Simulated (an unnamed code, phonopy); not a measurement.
Entries from a set of simulations; values are calculated unless marked as measured.

NaH (Fm-3m): thermal expansion from first principles. The structure is cubic, space group Fm-3m (No. 225). Conventional cell: a = 4.718 Å, b = 4.718 Å, c = 4.718 Å, α = 90.00°, β = 90.00°, γ = 90.00°. Na has 6 H at 2.36 Å nearest. H has 6 Na at 2.36 Å nearest. Farther neighbours are not listed. The calculation used DFT PBE+D3(BJ), scalar-relativistic, plane waves, PAW in the unnamed code and phonopy 4.10.0, with cutoff 487.2 eV, 8×8×8 k-mesh, fixed occupations, highest temperature 500 K, 4×4×4 q-mesh in one of its runs. The settings of these figures are PBE+D3(BJ), 487.2 eV, k 8×8×8, q 4×4×4, the volume expansion coefficient at 298 K is 122.4 1e-6/K and the C_P at 298 K is 18.00 J/mol-atom/K. The entropy at 298 K is 19.45 J/mol-atom/K. The isothermal bulk modulus at 298 K is 21.01 GPa and the Grüneisen parameter at 298 K is 1.260. The volume at 298 K is 14.01 Å³/atom and the principal linear expansion coefficients at 298 K are 40.8, 40.8, 40.8 1e-6/K. It took 6 runs, 2.9 min in all on 4 threads of Intel Xeon Platinum 8488C (Sapphire Rapids), shared host (the runs of this entry). Near room temperature NaH expands by 122 × 10⁻⁶/K in volume by PBE+D3(BJ), with C_P = 18.0 J/(mol K) per mole of atoms and B_T = 21.0 GPa. C_P at room temperature is 72 % of the classical 3R an atom; C_V is 69 %, and the rest is expansion work. The program's warnings: thermal expansion settings.

```
Na H
1.0
     0.00000    2.35889    2.35889
     2.35889    0.00000    2.35889
     2.35889    2.35889    0.00000
Na H
1 1
Direct
  0.00000 0.00000 0.00000
  0.50000 0.50000 0.50000
```

[Logs are printed without paths, hosts, clocks, repeated set-up lines and the standing remarks that a program may print on its own settings, such as how far it seeks lower states.]

[Hosts, paths, dates, database ids (printed as entryN), source tags and the programs' standing remarks are cut or masked in the printed files.]

[A step with changed settings may run another functional than the one named; its input shows which.]
